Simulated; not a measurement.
## How many bands does the GW gap of Sr2Ta2O7 (Cmcm) need?

How do accuracy and time trade against each other in G0W0 on Sr2Ta2O7 (Cmcm)?

Main program and level: unnamed code; G0W0 on LDA, plane waves, PAW.

## Step 1: The structure

Symmetry: Cmcm, No. 63, orthorhombic system. Conventional cell: a = 3.961 Å, b = 27.373 Å, c = 5.711 Å, α = 90.00°, β = 90.00°, γ = 90.00°. Sr has 6 O at 2.49 to 2.58 Å nearest. Nearest to Sr lie 12 O at 2.62 to 2.86 Å. Nearest to Ta lie 6 O at 1.87 to 2.15 Å. Nearest to Ta lie 6 O at 1.91 to 2.07 Å. O has 2 Ta at 2.07 Å and 4 Sr at 2.84 Å nearest. O has 2 Ta at 1.99 Å and 3 Sr at 2.73 to 2.86 Å nearest. Farther neighbours and most contacts between anions are not listed.

The cell and positions are those that the Materials Project relaxed with its own functionals (PBE, PBE+U or r2SCAN), kept fixed. Spin-orbit coupling is left out unless a step names it. The default PAW set here is soft_2. Its files were made with PBE.

## Step 2: 151 empty bands, screening to 36 eV

Now the one-shot GW correction: screening in the RPA, then the self-energy of the levels asked for.

Input file input.yaml:

```yaml
crystal:
  lattice:
    - [1.98040119, -13.6865885, 0.0]
    - [1.98040119, 13.6865885, 0.0]
    - [0.0, 0.0, 5.7114251]
  atoms:
    - { symbol: Sr, position: [0.28630084, 0.71369916, 0.75] }
    - { symbol: Sr, position: [0.71369916, 0.28630084, 0.25] }
    - { symbol: Sr, position: [0.44684556, 0.55315444, 0.25] }
    - { symbol: Sr, position: [0.55315444, 0.44684556, 0.75] }
    - { symbol: Ta, position: [0.84052799, 0.15947201, 0.25] }
    - { symbol: Ta, position: [0.15947201, 0.84052799, 0.75] }
    - { symbol: Ta, position: [0.94508996, 0.05491004, 0.75] }
    - { symbol: Ta, position: [0.05491004, 0.94508996, 0.25] }
    - { symbol: O, position: [0.0, 0.0, 0.0] }
    - { symbol: O, position: [0.0, 0.0, 0.5] }
    - { symbol: O, position: [0.54672489, 0.45327511, 0.25] }
    - { symbol: O, position: [0.45327511, 0.54672489, 0.75] }
    - { symbol: O, position: [0.90089705, 0.09910295, 0.0081092] }
    - { symbol: O, position: [0.09910295, 0.90089705, 0.9918908] }
    - { symbol: O, position: [0.09910295, 0.90089705, 0.5081092] }
    - { symbol: O, position: [0.90089705, 0.09910295, 0.4918908] }
    - { symbol: O, position: [0.79384552, 0.20615448, 0.48829209] }
    - { symbol: O, position: [0.20615448, 0.79384552, 0.51170791] }
    - { symbol: O, position: [0.20615448, 0.79384552, 0.98829209] }
    - { symbol: O, position: [0.79384552, 0.20615448, 0.01170791] }
    - { symbol: O, position: [0.35098329, 0.64901671, 0.25] }
    - { symbol: O, position: [0.64901671, 0.35098329, 0.75] }
kpoints:
  mp_grid: { grid: [4, 4, 2] }
hamiltonian:
  xc: lda
scf:
  occupations: { method: fixed }
gw:
  n_empty_bands: 151
  ecut_chi: 36
  qp_bands: [v4, c4]
  qp_kpoints: band_edges
  screening: { model: contour_deformation }
```

The run is started by

```sh
dft run input.yaml --threads 24 --pin off --max-ram 82944MiB --backend cuda --events-out ev --progress --plain --runs-dir out --devices 1 --max-vram 78GiB
```

Numbers of over 12 decimals in the logs are rounded to 6 here.

The program printed:

```text
GPUs: using 1 of 1 available (devices: 1).
Engine: dft, aarch64-unknown-linux-gnu
Pseudopotentials: kind: paw
Pseudopotential: Sr, paw, valence charge 10, recommended cutoff 420 eV (normal), Sr.paw
Pseudopotential: Ta, paw, valence charge 13, recommended cutoff 420 eV (normal), Ta.paw
Pseudopotential: O, paw, valence charge 6, recommended cutoff 420 eV (normal), O.paw
Functional definition: SPW92
  exchange = slater_x
  correlation = pw_c
[...]
Crystal: 22 atoms, lattice volume = 309.616 Å³
Basis set: ecut = 420 eV, 6073 PW (Γ)
Bands: 110, of which v1, the nominal top of the filled ones, is band 88 counted from 1 (87 counted from 0)
Symmetry: 8 space group operations
Space group: Cmcm (ITA 63), of the structure as read, at distance tolerance 6.8e-5 Å
k-points: 14 of 32
Non-local potential: Sr, projectors of the file, l = 0: 3, l = 1: 2, l = 2: 2
Non-local potential: Ta, projectors of the file, l = 0: 3, l = 1: 2, l = 2: 2, l = 3: 1
Non-local potential: O, projectors of the file, l = 0: 2, l = 1: 2, l = 2: 1
PAW form: soft (Blöchl's): semilocal exchange-correlation on the pseudo side does not see the compensation charge
PAW frozen core: Sr, regenerated for the run's functional, and the local potential with it (the file was generated under x = pbe(κ = 0.804, μ = 0.219515), c = pbe(β = 0.066725))
PAW frozen core: Ta, regenerated for the run's functional, and the local potential with it (the file was generated under x = pbe(κ = 0.804, μ = 0.219515), c = pbe(β = 0.066725))
PAW frozen core: O, regenerated for the run's functional, and the local potential with it (the file was generated under x = pbe(κ = 0.804, μ = 0.219515), c = pbe(β = 0.066725))
PAW one-centre angular grid: Sr, 110 points (default); XC on 64 Gauss nodes
PAW one-centre angular grid: Ta, 590 points (default); XC on 64 Gauss nodes
PAW one-centre angular grid: O, 110 points (default); XC on 64 Gauss nodes
Initial density: superposition of atomic densities (neutral atoms: chi_scale 0, normalization atom), corrected by the library's trained network
Initial wavefunctions: pseudopotential atomic-orbital guess
[...]
Functional: x = slater, c = lda
SCF iter   1: F=—  HF=-60315.439133 eV  |F-HF|=—  |Δ(HF+E_count)|=         —  Δρ=1.89e-2  dr2=1.15e0  ethr=1.77e-3  ⟨swp⟩=5.1  Hψ=6165  notcnv=0  defer=275
preconditioner: auto → Resta (q_TF=auto, 2.483 Å⁻¹)  ε∞=4.6  [insulator: Δε(μ)=2.575 eV  Ē_g=13.037 eV  n_scr=78 (ndim 8)  ℏωp=24.6 eV  f_vac=0.075  ε∞_Penn≈4.6]
SCF iter   2: F=—  HF=-60315.211738 eV  |F-HF|=—  |Δ(HF+E_count)|=   2.27e-1  Δρ=7.06e-3  dr2=8.98e-2  ethr=6.54e-4  ⟨swp⟩=2.4  Hψ=2483  notcnv=0  defer=273
SCF iter   3: F=—  HF=-60315.190000 eV  |F-HF|=—  |Δ(HF+E_count)|=   2.17e-2  Δρ=2.26e-3  dr2=1.02e-2  ethr=5.10e-5  ⟨swp⟩=2.2  Hψ=2260  notcnv=0  defer=279
SCF iter   4: F=—  HF=-60315.187737 eV  |F-HF|=—  |Δ(HF+E_count)|=   2.26e-3  Δρ=1.03e-3  dr2=2.83e-3  ethr=5.81e-6  ⟨swp⟩=2.9  Hψ=1946  notcnv=0  defer=280
SCF iter   5: F=—  HF=-60315.187160 eV  |F-HF|=—  |Δ(HF+E_count)|=   5.76e-4  Δρ=1.87e-4  dr2=1.22e-4  ethr=1.61e-6  ⟨swp⟩=2.0  Hψ=2202  notcnv=0  defer=280
SCF iter   6: F=—  HF=-60315.187177 eV  |F-HF|=—  |Δ(HF+E_count)|=   1.64e-5  Δρ=8.73e-5  dr2=3.12e-5  ethr=6.93e-8  ⟨swp⟩=2.0  Hψ=1989  notcnv=0  defer=247
SCF iter   7: F=—  HF=-60315.187178 eV  |F-HF|=—  |Δ(HF+E_count)|=   1.60e-6  Δρ=5.02e-5  dr2=8.47e-6  ethr=1.77e-8  ⟨swp⟩=2.0  Hψ=2404  notcnv=0  defer=232
SCF iter   8: F=—  HF=-60315.187177 eV  |F-HF|=—  |Δ(HF+E_count)|=   8.80e-7  Δρ=1.98e-5  dr2=1.62e-6  ethr=4.81e-9  ⟨swp⟩=2.0  Hψ=2206  notcnv=0  defer=232
SCF iter   9: F=-60315.187178 eV  HF=-60315.187178 eV  |F-HF|=2.01e-8  |Δ(HF+E_count)|=   1.96e-7  Δρ=4.56e-6  dr2=9.57e-8  ethr=5.68e-11  ⟨swp⟩=15.9  Hψ=9473  notcnv=0
SCF 1 converged in 9 iterations: F = -60315.187178 eV  dr2 = 9.57e-8
  greatest PAW one-centre occupation: 1.000 electrons in one spin orbital (limit 2), on the Ta atom at site 5 (counted from 0), in its partial waves of l = 0
[...]
NSCF: frozen V_eff on 14 k-points
[...]
SCF converged after 9 iterations
[...]
6    92     13.0306   -14.0123    -4.3194   -20.3447  0.7887    15.1199    15.0436  root
     7    85      7.6414   -25.6699     4.7701   -20.7430  0.7607     7.4842     7.4846  root
     7    86      7.6414   -25.6699     4.7701   -20.7430  0.7607     7.4842     7.4846  root
     7    87      7.7911   -25.7787     4.7952   -20.8591  0.7616     7.6664     7.6667  root
     7    88      7.7911   -25.7787     4.7952   -20.8591  0.7616     7.6664     7.6667  root
     7    89     12.9254   -14.7534    -4.1235   -20.8955  0.7891    15.0151    14.9440  root
     7    90     12.9254   -14.7534    -4.1235   -20.8955  0.7891    15.0151    14.9440  root
     7    91     13.0911   -14.6939    -4.2219   -20.9548  0.7871    15.2074    15.1301  root
     7    92     13.0911   -14.6939    -4.2219   -20.9548  0.7871    15.2074    15.1301  root
     8    85      7.3902   -26.0307     4.7440   -21.1140  0.7646     7.2170     7.2175  root
     8    86      7.4784   -25.4106     4.7868   -20.4072  0.7578     7.2612     7.2619  root
     8    87      7.6567   -25.6638     4.7921   -20.6419  0.7604     7.4261     7.4269  root
     8    88      7.9298   -25.8723     4.8646   -20.8515  0.7608     7.7732     7.7736  root
     8    89     11.4437   -13.3073    -3.7750   -18.9830  0.8077    13.3912    13.3445  root
     8    90     11.7869   -13.8718    -3.9457   -19.7402  0.8018    13.7617    13.7096  root
     8    91     12.1036   -14.3581    -3.8331   -20.1259  0.7968    14.0940    14.0383  root
     8    92     12.1802   -13.3571    -4.1218   -19.4549  0.8027    14.2153    14.1563  root
     9    85      7.2730   -25.3421     4.7914   -20.3335  0.7581     7.0549     7.0557  root
     9    86      7.2730   -25.3421     4.7914   -20.3335  0.7581     7.0549     7.0557  root
     9    87      7.4795   -25.4809     4.7830   -20.5109  0.7589     7.2919     7.2925  root
     9    88      7.4795   -25.4809     4.7830   -20.5109  0.7589     7.2919     7.2925  root
     9    89     11.9798   -14.1658    -3.9496   -20.0683  0.7998    13.9888    13.9326  root
     9    90     11.9798   -14.1658    -3.9496   -20.0683  0.7998    13.9888    13.9326  root
     9    91     12.3163   -13.9110    -4.1205   -20.0075  0.7970    14.3544    14.2923  root
[...]
13    85      7.0949   -25.7709     4.7822   -20.7767  0.7620     6.8821     6.8828  root
    13    86      7.0949   -25.7709     4.7822   -20.7767  0.7620     6.8821     6.8828  root
    13    87      7.3215   -25.2916     4.8109   -20.2756  0.7579     7.1157     7.1164  root
    13    88      7.3215   -25.2916     4.8109   -20.2756  0.7579     7.1157     7.1164  root
    13    89     11.2291   -14.0001    -3.6440   -19.5361  0.8061    13.1662    13.1212  root
    13    90     11.2291   -14.0001    -3.6440   -19.5361  0.8061    13.1662    13.1212  root
    13    91     11.7532   -13.9070    -3.8292   -19.6788  0.8024    13.7483    13.6958  root
    13    92     11.7532   -13.9070    -3.8292   -19.6788  0.8024    13.7483    13.6958  root
```

Run time: 13 s. Hardware: 1 × NVIDIA GB200 (shared by 2 runs) with 24 threads of Arm Neoverse V2, shared host; peak memory 1.9 GiB; 36 s of CPU time.

This step gave:

| Item | Value |
| --- | --- |
| bands summed | 239 |
| RPA ε∞ on this mesh (eigenvalues) | 4.192, 4.563, 4.805 |
| plane waves in the screening matrix | 145 |
| q-points in the mesh | 32 |
| G0W0 gap on the mesh | 4.928 eV |
| k of the valence top | 0, 0, 0 |
| k of the conduction bottom | 0, 0, 0 |
| starting gap on the mesh | 2.893 eV |
| Z at the valence top | 0.7619 |
| Z at the conduction bottom | 0.8115 |
| least direct G0W0 gap on the computed points | 4.928 eV |

The gap on the mesh goes from 2.89 eV to 4.93 eV, a correction of +2.04 eV. Between the two edge states, bare exchange in place of the xc potential would open the gap by 10.47 eV, and correlation takes back 8.44 eV.

## Step 3: 429 empty bands, screening to 72 eV

Another rung: the empty bands reach about as high as the screening cutoff, so the two stay in balance.

Changes to input.yaml since step 2:

```diff
@@ -35,4 +35,4 @@
 gw:
-  n_empty_bands: 151
-  ecut_chi: 36
+  n_empty_bands: 429
+  ecut_chi: 72
   qp_bands: [v4, c4]
```

The program printed:

```text
GPUs: using 1 of 1 available (devices: 1).
[...]
Crystal: 22 atoms, lattice volume = 309.616 Å³
Basis set: ecut = 420 eV, 6073 PW (Γ)
Bands: 110, of which v1, the nominal top of the filled ones, is band 88 counted from 1 (87 counted from 0)
Symmetry: 8 space group operations
[...]
k-points: 14 of 32
[...]
SCF iter   1: F=—  HF=-60315.439133 eV  |F-HF|=—  |Δ(HF+E_count)|=         —  Δρ=1.89e-2  dr2=1.15e0  ethr=1.77e-3  ⟨swp⟩=5.1  Hψ=6165  notcnv=0  defer=275
[...]
SCF iter   9: F=-60315.187178 eV  HF=-60315.187178 eV  |F-HF|=2.01e-8  |Δ(HF+E_count)|=   1.96e-7  Δρ=4.56e-6  dr2=9.57e-8  ethr=5.68e-11  ⟨swp⟩=15.9  Hψ=9473  notcnv=0
SCF 1 converged in 9 iterations: F = -60315.187178 eV  dr2 = 9.57e-8
[...]
NSCF: frozen V_eff on 14 k-points
[...]
SCF converged after 9 iterations
[...]
6    92     13.0306   -14.0123    -4.6761   -20.3447  0.7820    14.7349    14.6869  root
     7    85      7.6414   -25.6699     4.7028   -20.7430  0.7494     7.4165     7.4172  root
     7    86      7.6414   -25.6699     4.7028   -20.7430  0.7494     7.4165     7.4172  root
     7    87      7.7911   -25.7787     4.7402   -20.8591  0.7499     7.6111     7.6116  root
     7    88      7.7911   -25.7787     4.7402   -20.8591  0.7499     7.6111     7.6116  root
     7    89     12.9254   -14.7534    -4.4872   -20.8955  0.7817    14.6245    14.5803  root
     7    90     12.9254   -14.7534    -4.4872   -20.8955  0.7817    14.6245    14.5803  root
     7    91     13.0911   -14.6939    -4.5757   -20.9548  0.7798    14.8258    14.7763  root
[...]
13    89     11.2291   -14.0001    -4.0226   -19.5361  0.7997    12.7693    12.7425  root
    13    90     11.2291   -14.0001    -4.0226   -19.5361  0.7997    12.7693    12.7425  root
    13    91     11.7532   -13.9070    -4.2045   -19.6788  0.7960    13.3523    13.3206  root
    13    92     11.7532   -13.9070    -4.2045   -19.6788  0.7960    13.3523    13.3206  root
```

The job ended after 29 s (1 × NVIDIA GB200 (shared by 2 runs) with 24 threads; peak memory 2.8 GiB; 80 s of CPU time).

This step gave:

```
bands summed                                 : 517
RPA ε∞ on this mesh (eigenvalues)            : 4.158, 4.501, 4.749
plane waves in the screening matrix          : 427
q-points in the mesh                         : 32
G0W0 gap on the mesh                         : 4.592 eV
k of the valence top                         : 0, 0, 0
k of the conduction bottom                   : 0, 0, 0
starting gap on the mesh                     : 2.893 eV
Z at the valence top                         : 0.7503
Z at the conduction bottom                   : 0.8058
least direct G0W0 gap on the computed points : 4.592 eV
```

Against the run with 4×4×2 mesh, 151 empty bands, screening to 36 eV, the gap moves by −0.34 eV.

## Step 4: 924 empty bands, screening to 120 eV

Changes to input.yaml since step 3:

```diff
@@ -35,4 +35,4 @@
 gw:
-  n_empty_bands: 429
-  ecut_chi: 72
+  n_empty_bands: 924
+  ecut_chi: 120.0
   qp_bands: [v4, c4]
```

The program printed:

```text
GPUs: using 1 of 1 available (devices: 1).
[...]
Crystal: 22 atoms, lattice volume = 309.616 Å³
Basis set: ecut = 420 eV, 6073 PW (Γ)
Bands: 110, of which v1, the nominal top of the filled ones, is band 88 counted from 1 (87 counted from 0)
Symmetry: 8 space group operations
[...]
k-points: 14 of 32
[...]
7    90     12.9254   -14.7534    -4.7733   -20.8955  0.7768    14.3244    14.2942  root
     7    91     13.0911   -14.6939    -4.8589   -20.9548  0.7748    14.5259    14.4931  root
[...]
13    89     11.2291   -14.0001    -4.2873   -19.5361  0.7958    12.4953    12.4777  root
    13    90     11.2291   -14.0001    -4.2873   -19.5361  0.7958    12.4953    12.4777  root
    13    91     11.7532   -13.9070    -4.4673   -19.6788  0.7920    13.0789    13.0576  root
    13    92     11.7532   -13.9070    -4.4673   -19.6788  0.7920    13.0789    13.0576  root
[key lines of the parts left out:]
SCF converged after 9 iterations
```

Run time: 65 s. Hardware: 1 × NVIDIA GB200 (shared by 2 runs) with 24 threads; peak memory 4.6 GiB.

Numbers from this step:

```
bands summed                                 : 1012
RPA ε∞ on this mesh (eigenvalues)            : 4.120, 4.459, 4.702
plane waves in the screening matrix          : 925
G0W0 gap on the mesh                         : 4.584 eV
k of the valence top                         : 0, 0, 0
k of the conduction bottom                   : 0, 0, 0
starting gap on the mesh                     : 2.893 eV
least direct G0W0 gap on the computed points : 4.584 eV
```

Against the run with 4×4×2 mesh, 429 empty bands, screening to 72 eV, the gap moves by −0.008 eV.

## Step 5: Changing the k mesh: 2×2×2 mesh, 429 empty bands, screening to 72 eV

A second mesh at equal bands and cutoff isolates the sampling error. Bands and cutoff differ from the step before, so it is read against an earlier run that matches them.

Changes to input.yaml since step 4:

```diff
@@ -29,3 +29,3 @@
 kpoints:
-  mp_grid: { grid: [4, 4, 2] }
+  mp_grid: { grid: [2, 2, 2] }
 hamiltonian:
@@ -35,4 +35,4 @@
 gw:
-  n_empty_bands: 924
-  ecut_chi: 120.0
+  n_empty_bands: 429
+  ecut_chi: 72
   qp_bands: [v4, c4]
```

The program printed:

```text
GPUs: using 1 of 1 available (devices: 1).
[...]
Crystal: 22 atoms, lattice volume = 309.616 Å³
Basis set: ecut = 420 eV, 6073 PW (Γ)
Bands: 110, of which v1, the nominal top of the filled ones, is band 88 counted from 1 (87 counted from 0)
Symmetry: 8 space group operations
[...]
k-points: 6 of 8
[...]
0    91     11.3022   -12.7127    -4.1389   -18.3303  0.8058    12.8069    12.7807  root
     0    92     11.6238   -13.9056    -4.2690   -19.7515  0.7919    13.2382    13.2007  root
[...]
5    89     11.2457   -13.8951    -4.1121   -19.5331  0.7965    12.8022    12.7716  root
     5    90     11.2457   -13.8951    -4.1121   -19.5331  0.7965    12.8022    12.7716  root
     5    91     11.7337   -13.7962    -4.2921   -19.6651  0.7928    13.3474    13.3105  root
     5    92     11.7337   -13.7962    -4.2921   -19.6651  0.7928    13.3474    13.3105  root
[key lines of the parts left out:]
SCF converged after 10 iterations
```

Wall time 6.3 s (1 × NVIDIA GB200 (shared by 2 runs) with 24 threads); peak memory 2 GiB.

This step gave:

* bands summed: 517
* RPA ε∞ on this mesh (eigenvalues): 4.175, 4.611, 4.788
* plane waves in the screening matrix: 427
* G0W0 gap on the mesh: 4.570 eV
* k of the valence top: 0, -0.5, 0
* k of the conduction bottom: 0, 0, 0
* starting gap on the mesh: 2.889 eV
* least direct G0W0 gap on the computed points: 4.573 eV

Against the run with 4×4×2 mesh, 429 empty bands, screening to 72 eV, the gap moves by −0.02 eV. A band edge is found at another k point on this mesh.

## Step 6: Changing the frequency model: 4×4×2 mesh, 429 empty bands, screening to 72 eV, plasmon pole

A plasmon pole stands in for the full frequency dependence of the screening; this run shows what that costs in accuracy.

Changes to input.yaml since step 5:

```diff
@@ -29,3 +29,3 @@
 kpoints:
-  mp_grid: { grid: [2, 2, 2] }
+  mp_grid: { grid: [4, 4, 2] }
 hamiltonian:
@@ -39,2 +39,2 @@
   qp_kpoints: band_edges
-  screening: { model: contour_deformation }
+  screening: { model: godby_needs }
```

The program printed:

```text
GPUs: using 1 of 1 available (devices: 1).
[...]
Crystal: 22 atoms, lattice volume = 309.616 Å³
Basis set: ecut = 420 eV, 6073 PW (Γ)
Bands: 110, of which v1, the nominal top of the filled ones, is band 88 counted from 1 (87 counted from 0)
Symmetry: 8 space group operations
[...]
k-points: 14 of 32
[...]
7    90     12.9254   -14.7534    -4.3552   -20.8955  0.8154    14.7283    14.7123  root
     7    91     13.0911   -14.6939    -4.4339   -20.9548  0.8155    14.9371    14.9181  root
[...]
13    89     11.2291   -14.0001    -3.9550   -19.5361  0.8247    12.8208    12.8101  root
    13    90     11.2291   -14.0001    -3.9550   -19.5361  0.8247    12.8208    12.8101  root
    13    91     11.7532   -13.9070    -4.1231   -19.6788  0.8237    13.4144    13.4020  root
    13    92     11.7532   -13.9070    -4.1231   -19.6788  0.8237    13.4144    13.4020  root
[key lines of the parts left out:]
SCF converged after 9 iterations
```

Elapsed: 36 s, on 1 × NVIDIA GB200 (shared by 2 runs) with 24 threads; peak memory 3.6 GiB.

This step gave:

```yaml
bands_summed: 517
plasmon_pole_fit_frequency: 28.00 eV
rpa_eps_infinity_on_this_mesh_eigenvalues: 4.158, 4.501, 4.749
plane_waves_in_the_screening_matrix: 427
g0w0_gap_on_the_mesh: 4.619 eV
k_of_the_valence_top: 0, 0, 0
k_of_the_conduction_bottom: 0, 0, 0
starting_gap_on_the_mesh: 2.893 eV
least_direct_g0w0_gap_on_the_computed_points: 4.619 eV
```

Against the run with 4×4×2 mesh, 429 empty bands, screening to 72 eV, the gap moves by +0.03 eV.

[end of part 1 of 2]

[Paths, hosts, dates, memory and timing lines, banners, echoed tables and standing remarks are left out of the program output.]

[Logs are printed without paths, hosts, clocks, repeated set-up lines and the standing remarks that a program may print on its own settings, such as how far it seeks lower states.]

[Runs of the session that timed out or met a known fault of the program may be left out.]

[Cells called generated may have been cut or substituted from an entry of the Crystallography Open Database or the Materials Project.]

[Hosts, paths, dates, database ids (printed as entryN), source tags and the programs' standing remarks are cut or masked in the printed files.]
